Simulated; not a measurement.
# Collinear magnetic orders of NaGdO2

A self-consistent run ends on one state, which hangs on the start. Several orders of NaGdO2 are therefore started and their energies compared.

Method: LDA with U = 6 eV on Gd f; plane-wave spin-polarised DFT, collinear, default PAW files, self-consistent single point.

## 1. Starting point

It takes space group I4_1/amd (No. 141, tetragonal). Conventional cell: a = 4.661 Å, b = 4.661 Å, c = 10.519 Å, α = 90.00°, β = 90.00°, γ = 90.00°. Nearest to Na lie 6 O at 2.35 to 2.96 Å. Nearest to Gd lie 6 O at 2.30 to 2.35 Å. Nearest to O lie 3 Gd at 2.30 to 2.35 Å and 3 Na at 2.35 to 2.96 Å. Farther neighbours and most contacts between anions are not listed.

Coordinates:

```cif
data_structure
_symmetry_space_group_name_H-M 'I4_1/amd:1'
_symmetry_Int_Tables_number 141
_cell_length_a 4.6607
_cell_length_b 4.6607
_cell_length_c 10.5191
_cell_angle_alpha 90.000
_cell_angle_beta 90.000
_cell_angle_gamma 90.000
_cell_volume 228.50
loop_
_atom_site_label
_atom_site_type_symbol
_atom_site_symmetry_multiplicity
_atom_site_Wyckoff_symbol
_atom_site_fract_x
_atom_site_fract_y
_atom_site_fract_z
_atom_site_occupancy
Na1 Na 4 b 0.50000 0.50000 0.00000 1
Gd1 Gd 4 a 0.00000 0.00000 0.00000 1
O1 O 8 e 0.00000 0.00000 0.21900 1
```

## 2. Start 1: ferro ++

The first start has every moment pointing the same way.

input.yaml

```yaml
crystal:
  lattice:
    - [-2.33035, 2.33035, 5.25955]
    - [2.33035, -2.33035, 5.25955]
    - [2.33035, 2.33035, -5.25955]
  atoms:
    - { symbol: Na, position: [0.5, 0.5, 0.0] }
    - { symbol: Na, position: [0.25, 0.75, 0.5] }
    - { symbol: Gd, position: [0.0, 0.0, 0.0], spin: 7.0 }
    - { symbol: Gd, position: [0.75, 0.25, 0.5], spin: 7.0 }
    - { symbol: O, position: [0.219, 0.219, 0.0] }
    - { symbol: O, position: [0.969, 0.469, 0.5] }
    - { symbol: O, position: [0.531, 0.031, 0.5] }
    - { symbol: O, position: [0.781, 0.781, 0.0] }
magnetization:
  spin_polarized: true
kpoints:
  mp_grid: { grid: [8, 8, 8] }
hamiltonian:
  xc: lda
  hubbard:
    sites: [{ species: Gd, l: f, u_eff: 6.0 }]
    projectors: ortho-atomic
scf:
  occupations: { method: fermi_dirac, width: 0.05 }
  lower_state_search: "off"
checkpoint:
  write: ground.run
  compress: false
  write_wavefunctions: false
  write_every: 100000
```

Command:

```sh
dft run input.yaml --threads 8 --pin off --max-ram 15360MiB --backend cpu --events-out ev --progress --plain --runs-dir out
```

Numbers of over 12 decimals in the logs are rounded to 6 here.

Log:

```text
Engine: dft, aarch64-unknown-linux-gnu
Pseudopotentials: kind: paw
Pseudopotential: Na, paw, valence charge 9, recommended cutoff 420 eV (normal), Na.paw
Pseudopotential: Gd, paw, valence charge 18, recommended cutoff 420 eV (normal), Gd.paw
Pseudopotential: O, paw, valence charge 6, recommended cutoff 420 eV (normal), O.paw
Functional definition: SPW92
  exchange = slater_x
  correlation = pw_c
Crystal: 8 atoms, lattice volume = 114.249 Å³
Basis set: ecut = 420 eV, 2209 PW (Γ)
Bands: 56, of which v1, the nominal top of the filled ones, is band 39 counted from 1 (38 counted from 0)
Symmetry: 16 space group operations
Space group: I41/amd (ITA 141), of the structure as read, at distance tolerance 4.9e-5 Å
Magnetic group: BNS 141.551 (UNI 1211), of the structure as read, at distance tolerance 4.9e-5 Å
k-points: 59 of 512
Non-local potential: Na, projectors of the file, l = 0: 3, l = 1: 2, l = 2: 1
Non-local potential: Gd, projectors of the file, l = 0: 3, l = 1: 2, l = 2: 2, l = 3: 3
Non-local potential: O, projectors of the file, l = 0: 2, l = 1: 2, l = 2: 1
PAW form: soft (Blöchl's): semilocal exchange-correlation on the pseudo side does not see the compensation charge
PAW frozen core: Na, regenerated for the run's functional, and the local potential with it (the file was generated under x = pbe(κ = 0.804, μ = 0.219515), c = pbe(β = 0.066725))
PAW frozen core: Gd, regenerated for the run's functional, and the local potential with it (the file was generated under x = pbe(κ = 0.804, μ = 0.219515), c = pbe(β = 0.066725))
PAW frozen core: O, regenerated for the run's functional, and the local potential with it (the file was generated under x = pbe(κ = 0.804, μ = 0.219515), c = pbe(β = 0.066725))
PAW one-centre angular grid: Na, 110 points (default); XC on 64 Gauss nodes
PAW one-centre angular grid: Gd, 590 points (default); XC on 64 Gauss nodes
PAW one-centre angular grid: O, 110 points (default); XC on 64 Gauss nodes
Initial density: superposition of atomic densities (chi_scale 0.1, normalization cell, long waves kept (reshape's long-wave potential 0.00 eV rms))
Starting moments: Σ|m| = 14 μB on 2 of 8 sites
Initial wavefunctions: pseudopotential atomic-orbital guess
Functional: x = slater, c = lda
SCF iter   1: F=—  HF=-23414.913422 eV  |F-HF|=—  |Δ(HF+E_count)|=         —  Δρ=2.08e-1 (↑2.08e-1 ↓2.06e-1)  dr2=7.02e0  dr2_m=4.28e1  M=14.000 μB ∫|m|=14.517 μB  β_m=1.00  ethr=3.10e-3  ⟨swp⟩=5.9  Hψ=26146  notcnv=0  defer=8
preconditioner: auto → Resta (q_TF=auto, 2.560 Å⁻¹)  ε∞=4.4  [insulator: Δε(μ)=2.250 eV  Ē_g=15.685 eV  σ=0.050 eV  W_gap=1.00  n_scr=32 (ndim 8)  ℏωp=29.1 eV  f_vac=0.000  D(μ)=0.00/eV (n_scr^D=0)  ε∞_Penn≈4.4]
spin=Collinear: Resta preconditioning applied to the charge; magnetization (m = ρ↑ − ρ↓) channel mixes plain (no charge-response kernel on spin).
SCF iter   2: F=—  HF=-23407.387996 eV  |F-HF|=—  |Δ(HF+E_count)|=    7.53e0  Δρ=2.69e-2 (↑2.56e-2 ↓2.69e-2)  dr2=1.26e0  dr2_m=3.40e-1  M=14.000 μB ∫|m|=14.321 μB  β_m=1.00  ethr=3.10e-3  ⟨swp⟩=3.0  Hψ=14509  notcnv=0  defer=632
SCF iter   3: F=—  HF=-23413.329782 eV  |F-HF|=—  |Δ(HF+E_count)|=    5.94e0  Δρ=1.23e-2 (↑1.23e-2 ↓9.97e-3)  dr2=5.38e-1  dr2_m=6.45e-3  M=14.000 μB ∫|m|=14.257 μB  β_m=1.00  ethr=1.61e-3  ⟨swp⟩=2.6  Hψ=11954  notcnv=0  defer=632
SCF iter   4: F=—  HF=-23416.646004 eV  |F-HF|=—  |Δ(HF+E_count)|=    3.32e0  Δρ=4.01e-3 (↑4.01e-3 ↓3.18e-3)  dr2=4.23e-2  dr2_m=1.22e-3  M=14.000 μB ∫|m|=14.258 μB  β_m=1.00  ethr=6.90e-4  ⟨swp⟩=3.6  Hψ=15245  notcnv=0  defer=535
SCF iter   5: F=—  HF=-23418.200059 eV  |F-HF|=—  |Δ(HF+E_count)|=    1.55e0  Δρ=2.63e-3 (↑2.63e-3 ↓2.00e-3)  dr2=1.36e-2  dr2_m=7.70e-4  M=14.000 μB ∫|m|=14.255 μB  β_m=0.30  ethr=5.42e-5  ⟨swp⟩=2.8  Hψ=12971  notcnv=0  defer=502
Mixer restart at iter 5: flushing history
spin-set hold released at iteration 5 (site moments contracting): the magnetisation degrees of freedom join the quasi-Newton model from the next iteration; the mixer history was flushed
SCF iter   6: F=—  HF=-23418.944953 eV  |F-HF|=—  |Δ(HF+E_count)|=   7.45e-1  Δρ=2.13e-3 (↑2.13e-3 ↓1.52e-3)  dr2=7.15e-3  dr2_m=1.36e-3  M=14.000 μB ∫|m|=14.250 μB  β_m=0.65  ethr=1.75e-5  ⟨swp⟩=2.5  Hψ=11337  notcnv=0  defer=502
SCF iter   7: F=—  HF=-23419.682072 eV  |F-HF|=—  |Δ(HF+E_count)|=   7.37e-1  Δρ=1.36e-3 (↑1.36e-3 ↓5.30e-4)  dr2=1.18e-3  dr2_m=8.22e-4  M=14.000 μB ∫|m|=14.240 μB  β_m=0.67  ethr=9.16e-6  ⟨swp⟩=3.2  Hψ=13518  notcnv=0  defer=502
SCF iter   8: F=—  HF=-23419.681936 eV  |F-HF|=—  |Δ(HF+E_count)|=   1.35e-4  Δρ=3.91e-4 (↑2.81e-4 ↓3.91e-4)  dr2=2.52e-4  dr2_m=5.72e-5  M=14.000 μB ∫|m|=14.240 μB  β_m=0.67  ethr=1.51e-6  ⟨swp⟩=2.5  Hψ=11905  notcnv=0  defer=491
SCF iter   9: F=—  HF=-23419.681935 eV  |F-HF|=—  |Δ(HF+E_count)|=   1.84e-6  Δρ=2.04e-4 (↑2.04e-4 ↓1.39e-4)  dr2=9.95e-5  dr2_m=1.42e-5  M=14.000 μB ∫|m|=14.241 μB  β_m=0.73  ethr=3.23e-7  ⟨swp⟩=2.0  Hψ=10699  notcnv=0  defer=490
SCF iter  10: F=—  HF=-23419.682056 eV  |F-HF|=—  |Δ(HF+E_count)|=   1.21e-4  Δρ=1.20e-4 (↑1.20e-4 ↓8.58e-5)  dr2=2.69e-5  dr2_m=3.15e-6  M=14.000 μB ∫|m|=14.241 μB  β_m=0.64  ethr=1.28e-7  ⟨swp⟩=2.0  Hψ=9017  notcnv=0  defer=490
SCF iter  11: F=—  HF=-23419.682053 eV  |F-HF|=—  |Δ(HF+E_count)|=   2.77e-6  Δρ=2.38e-5 (↑2.38e-5 ↓2.27e-5)  dr2=4.08e-6  dr2_m=1.89e-8  M=14.000 μB ∫|m|=14.241 μB  β_m=0.82  ethr=3.44e-8  ⟨swp⟩=2.0  Hψ=9471  notcnv=0  defer=490
SCF iter  12: F=—  HF=-23419.682054 eV  |F-HF|=—  |Δ(HF+E_count)|=   7.39e-7  Δρ=5.23e-6 (↑5.23e-6 ↓5.06e-6)  dr2=1.50e-7  dr2_m=6.36e-10  M=14.000 μB ∫|m|=14.241 μB  β_m=0.77  ethr=5.24e-9  ⟨swp⟩=2.1  Hψ=7579  notcnv=0  defer=490
iter 13 met the thresholds in force, and the SCF goes on: an eigenvalue changes by 0.07 meV, over its tolerance of 0.06 meV (output.eigenvalues, Limitations)
SCF iter  13: F=-23419.682054 eV  HF=-23419.682054 eV  |F-HF|=3.04e-9  |Δ(HF+E_count)|=   9.50e-9  Δρ=1.11e-6 (↑9.40e-7 ↓1.11e-6)  dr2=8.47e-9  dr2_m=1.29e-10  M=14.000 μB ∫|m|=14.241 μB  β_m=0.89  ethr=1.28e-10  ⟨swp⟩=2.9  Hψ=11876  notcnv=0
SCF iter  14: F=-23419.682054 eV  HF=-23419.682054 eV  |F-HF|=1.78e-10  |Δ(HF+E_count)|=  3.31e-10  Δρ=4.33e-7 (↑3.21e-7 ↓4.33e-7)  dr2=4.79e-10  dr2_m=3.63e-11  M=14.000 μB ∫|m|=14.241 μB  ethr=1.09e-11  ⟨swp⟩=1.0  Hψ=17584  notcnv=0
SCF 1 converged in 14 iterations: F = -23419.682054 eV  dr2 = 4.79e-10
  greatest PAW one-centre occupation: 0.999 electrons in one spin orbital (limit 2), on the Na atom at site 1 (counted from 0), in its partial waves of l = 0
SCF converged after 14 iterations
an eigenvalue changed by more than its tolerance at an iteration that met the thresholds in force, so the SCF went on 1 time: the last check found none over its tolerance
Magnetization: 14.0000 μB (46.0000 up, 32.0000 down)
Absolute magnetization: 14.2408 μB (∫|ρ↑−ρ↓|, with the PAW one-centre terms)
Spin contamination: 0.0150 ħ² per cell (⟨S²⟩ above its minimum at these occupations)
Per-site moments (μB) at R_I (Å): [(0.00064063, 0.970635), (0.00064063, 0.970635), (6.846785, 0.950269), (6.846785, 0.950269), (-0.027216, 0.950269), (-0.027216, 0.950269), (-0.027216, 0.950269), (-0.027216, 0.950269)]
Free energy (F): -23419.682054 eV
Harris-Foulkes:  -23419.682054 eV  (|F-HF|=1.78e-10)
Internal energy: -23419.682054 eV  (E = F + TS)
E sigma→0 (E₀):  -23419.682054 eV
Fermi energy:    9.958260 eV
--- Per-component energies (eV) ---
  E_band       = -433.078017
  E_kinetic    = 1752.228818
  E_local      = -7543.927585  (includes V_loc(G=0)·N_el)
  E_nonlocal   = 1017.361677
  E_hartree    = 2904.761067
  E_xc         = -835.840280
  E_vxc        = -986.014131  (∫ρ·V_xc dr)
  E_hubbard    = 0.446131  (on-site DFT+U / exact-exchange correction)
  E_vhub       = -41.471726  (the Hubbard potential's part of the band-sum identity)
  E_paw        = -13565.589864  (= ΣΔE_a)
  E_vpaw       = -440.787709  (= ΣTr[D̂ρ^β])
  E_aug_tail   = 0.009925  (compensation charges beyond the density's cutoff)
  E_ewald      = -7152.359474
  E_core_change = 3.227532  (= ΣΔE_core)
  E_smearing   = -0.000000  (= −TS)
  E_closure    = -0.000000  (closes the sum)
  Σ components = -23419.682054   (vs F -23419.682054, Δ=0.00e0)
Occupation matrices written to <dir>
```

The job ended after 11 s (8 threads of Arm Neoverse V1, shared host; peak memory 1.1 GiB; 81 s of CPU time).

Reading the cycles: dr2 is the Hartree energy of the density residual (eV), the measure of convergence; HF is the Harris–Foulkes estimate of the energy, which meets the free energy F at convergence.

Site moment by atom:

```tsv
atom	site moment (μB)
Na1	0.00
Na2	0.00
Gd3	6.85
Gd4	6.85
O5	-0.03
O6	-0.03
O7	-0.03
O8	-0.03
```

The run ends ferromagnetic, with moments up to 6.85 μB.

## 3. Order 2, typed as antiferro +−

Now an order with opposed moments, at the same cutoff and smearing.

input.yaml: that of step 2 with these lines changed.

```diff
@@ -9,3 +9,3 @@
     - { symbol: Gd, position: [0.0, 0.0, 0.0], spin: 7.0 }
-    - { symbol: Gd, position: [0.75, 0.25, 0.5], spin: 7.0 }
+    - { symbol: Gd, position: [0.75, 0.25, 0.5], spin: -7.0 }
     - { symbol: O, position: [0.219, 0.219, 0.0] }
```

Log:

```text
[...]
Crystal: 8 atoms, lattice volume = 114.249 Å³
Basis set: ecut = 420 eV, 2209 PW (Γ)
Bands: 56, of which v1, the nominal top of the filled ones, is band 39 counted from 1 (38 counted from 0)
Symmetry: 8 space group operations
[...]
k-points: 59 of 512 (time reversal used)
[...]
Starting moments: Σ|m| = 14 μB on 2 of 8 sites
Starting magnetic order: antiferromagnet; an inversion exchanges its spin sublattices: spin-degenerate at every k-point
[...]
SCF iter   1: F=—  HF=-23415.189478 eV  |F-HF|=—  |Δ(HF+E_count)|=         —  Δρ=2.07e-1 (↑2.07e-1 ↓2.07e-1)  dr2=7.12e0  dr2_m=4.27e1  M=0.000 μB ∫|m|=14.346 μB  β_m=1.00  ethr=3.10e-3  ⟨swp⟩=5.7  Hψ=26662  notcnv=0  defer=84
[...]
SCF iter  13: F=-23419.685794 eV  HF=-23419.685794 eV  |F-HF|=2.75e-9  |Δ(HF+E_count)|=   1.15e-8  Δρ=1.06e-6 (↑1.06e-6 ↓1.06e-6)  dr2=8.98e-9  dr2_m=1.18e-10  M=0.000 μB ∫|m|=14.153 μB  ethr=1.28e-10  ⟨swp⟩=2.5  Hψ=11776  notcnv=0
SCF 1 converged in 13 iterations: F = -23419.685794 eV  dr2 = 8.98e-9
[...]
SCF converged after 13 iterations
Magnetization: 0.0000 μB (39.0000 up, 39.0000 down)
Absolute magnetization: 14.1541 μB (∫|ρ↑−ρ↓|, with the PAW one-centre terms)
[...]
Per-site moments (μB) at R_I (Å): [(0.000284204, 0.970635), (-0.000284206, 0.970635), (6.845384, 0.950269), (-6.845384, 0.950269), (0.010704, 0.950269), (-0.010704, 0.950269), (-0.010704, 0.950269), (0.010704, 0.950269)]
Free energy (F): -23419.685794 eV
[...]
Internal energy: -23419.685794 eV  (E = F + TS)
E sigma→0 (E₀):  -23419.685794 eV
Fermi energy:    9.923005 eV
[...]
Occupation matrices written to <dir>
```

The job ended after 13 s (8 threads; peak memory 1 GiB; 1.7 min of CPU time).

Site moment by atom:

```tsv
atom	site moment (μB)
Na1	0.00
Na2	0.00
Gd3	6.85
Gd4	-6.85
O5	0.01
O6	-0.01
O7	-0.01
O8	0.01
```

The run ends antiferromagnetic, with moments up to 6.85 μB, 0.468 meV an atom below the first run in free energy.

## 4. Start 3: antiferro q=(0,1/2,0) +−+−

Wavevectors q are in fractions of the reciprocal vectors of the first cell as typed.

The cell is doubled to 16 atoms to hold this order.

input.yaml, the sections that differ from step 3:

```yaml
crystal:
  lattice:
    - [-2.33035, 2.33035, 5.25955]
    - [4.6607, -4.6607, 10.5191]
    - [2.33035, 2.33035, -5.25955]
  atoms:
    - { symbol: Na, position: [0.5, 0.25, 0.0] }
    - { symbol: Na, position: [0.5, 0.75, 0.0] }
    - { symbol: Na, position: [0.25, 0.375, 0.5] }
    - { symbol: Na, position: [0.25, 0.875, 0.5] }
    - { symbol: Gd, position: [0.0, 0.0, 0.0], spin: 7.0 }
    - { symbol: Gd, position: [0.0, 0.5, 0.0], spin: -7.0 }
    - { symbol: Gd, position: [0.75, 0.125, 0.5], spin: 7.0 }
    - { symbol: Gd, position: [0.75, 0.625, 0.5], spin: -7.0 }
    - { symbol: O, position: [0.219, 0.1095, 0.0] }
    - { symbol: O, position: [0.219, 0.6095, 0.0] }
    - { symbol: O, position: [0.969, 0.2345, 0.5] }
    - { symbol: O, position: [0.969, 0.7345, 0.5] }
    - { symbol: O, position: [0.531, 0.0155, 0.5] }
    - { symbol: O, position: [0.531, 0.5155, 0.5] }
    - { symbol: O, position: [0.781, 0.3905, 0.0] }
    - { symbol: O, position: [0.781, 0.8905, 0.0] }
kpoints:
  mp_grid: { grid: [8, 4, 8] }
# magnetization, hamiltonian, scf, checkpoint: as in step 3
```

Log:

```text
[...]
Crystal: 16 atoms, lattice volume = 228.497 Å³
Basis set: ecut = 420 eV, 4451 PW (Γ)
Bands: 111, of which v1, the nominal top of the filled ones, is band 78 counted from 1 (77 counted from 0)
Symmetry: 4 space group operations
[...]
k-points: 78 of 256
[...]
Starting moments: Σ|m| = 28 μB on 4 of 16 sites
[...]
Free energy (F): -46839.367492 eV
[...]
Internal energy: -46839.367492 eV  (E = F + TS)
E sigma→0 (E₀):  -46839.367492 eV
Fermi energy:    9.956885 eV
[...]
Occupation matrices written to <dir>
[key lines of the parts left out:]
SCF converged after 13 iterations
Magnetization: 0.0000 μB (78.0000 up, 78.0000 down)
```

Wall time 32 s (8 threads); peak memory 3.6 GiB.

Site moment by atom:

```tsv
atom	site moment (μB)
Na1	0.00
Na2	0.00
Na3	0.00
Na4	0.00
Gd5	6.85
Gd6	-6.85
Gd7	6.85
Gd8	-6.85
O9	-0.03
O10	0.03
O11	-0.01
O12	0.01
O13	-0.03
O14	0.03
O15	0.01
O16	-0.01
```

The run ends antiferromagnetic, with moments up to 6.85 μB, 0.212 meV an atom below the first run in free energy.

(Continued in part 2 of 2.)

[Logs and program files are shortened in this print: banners, set-up blocks, solver, clock and traceback lines can be left out without a mark of their own.]

[Logs are printed without paths, hosts, clocks, repeated set-up lines and the standing remarks that a program may print on its own settings, such as how far it seeks lower states.]

[Hosts, paths, dates, database ids (printed as entryN), source tags and the programs' standing remarks are cut or masked in the printed files.]

[Where a cell is said to come from a database of computed structures, the database is the Materials Project.]
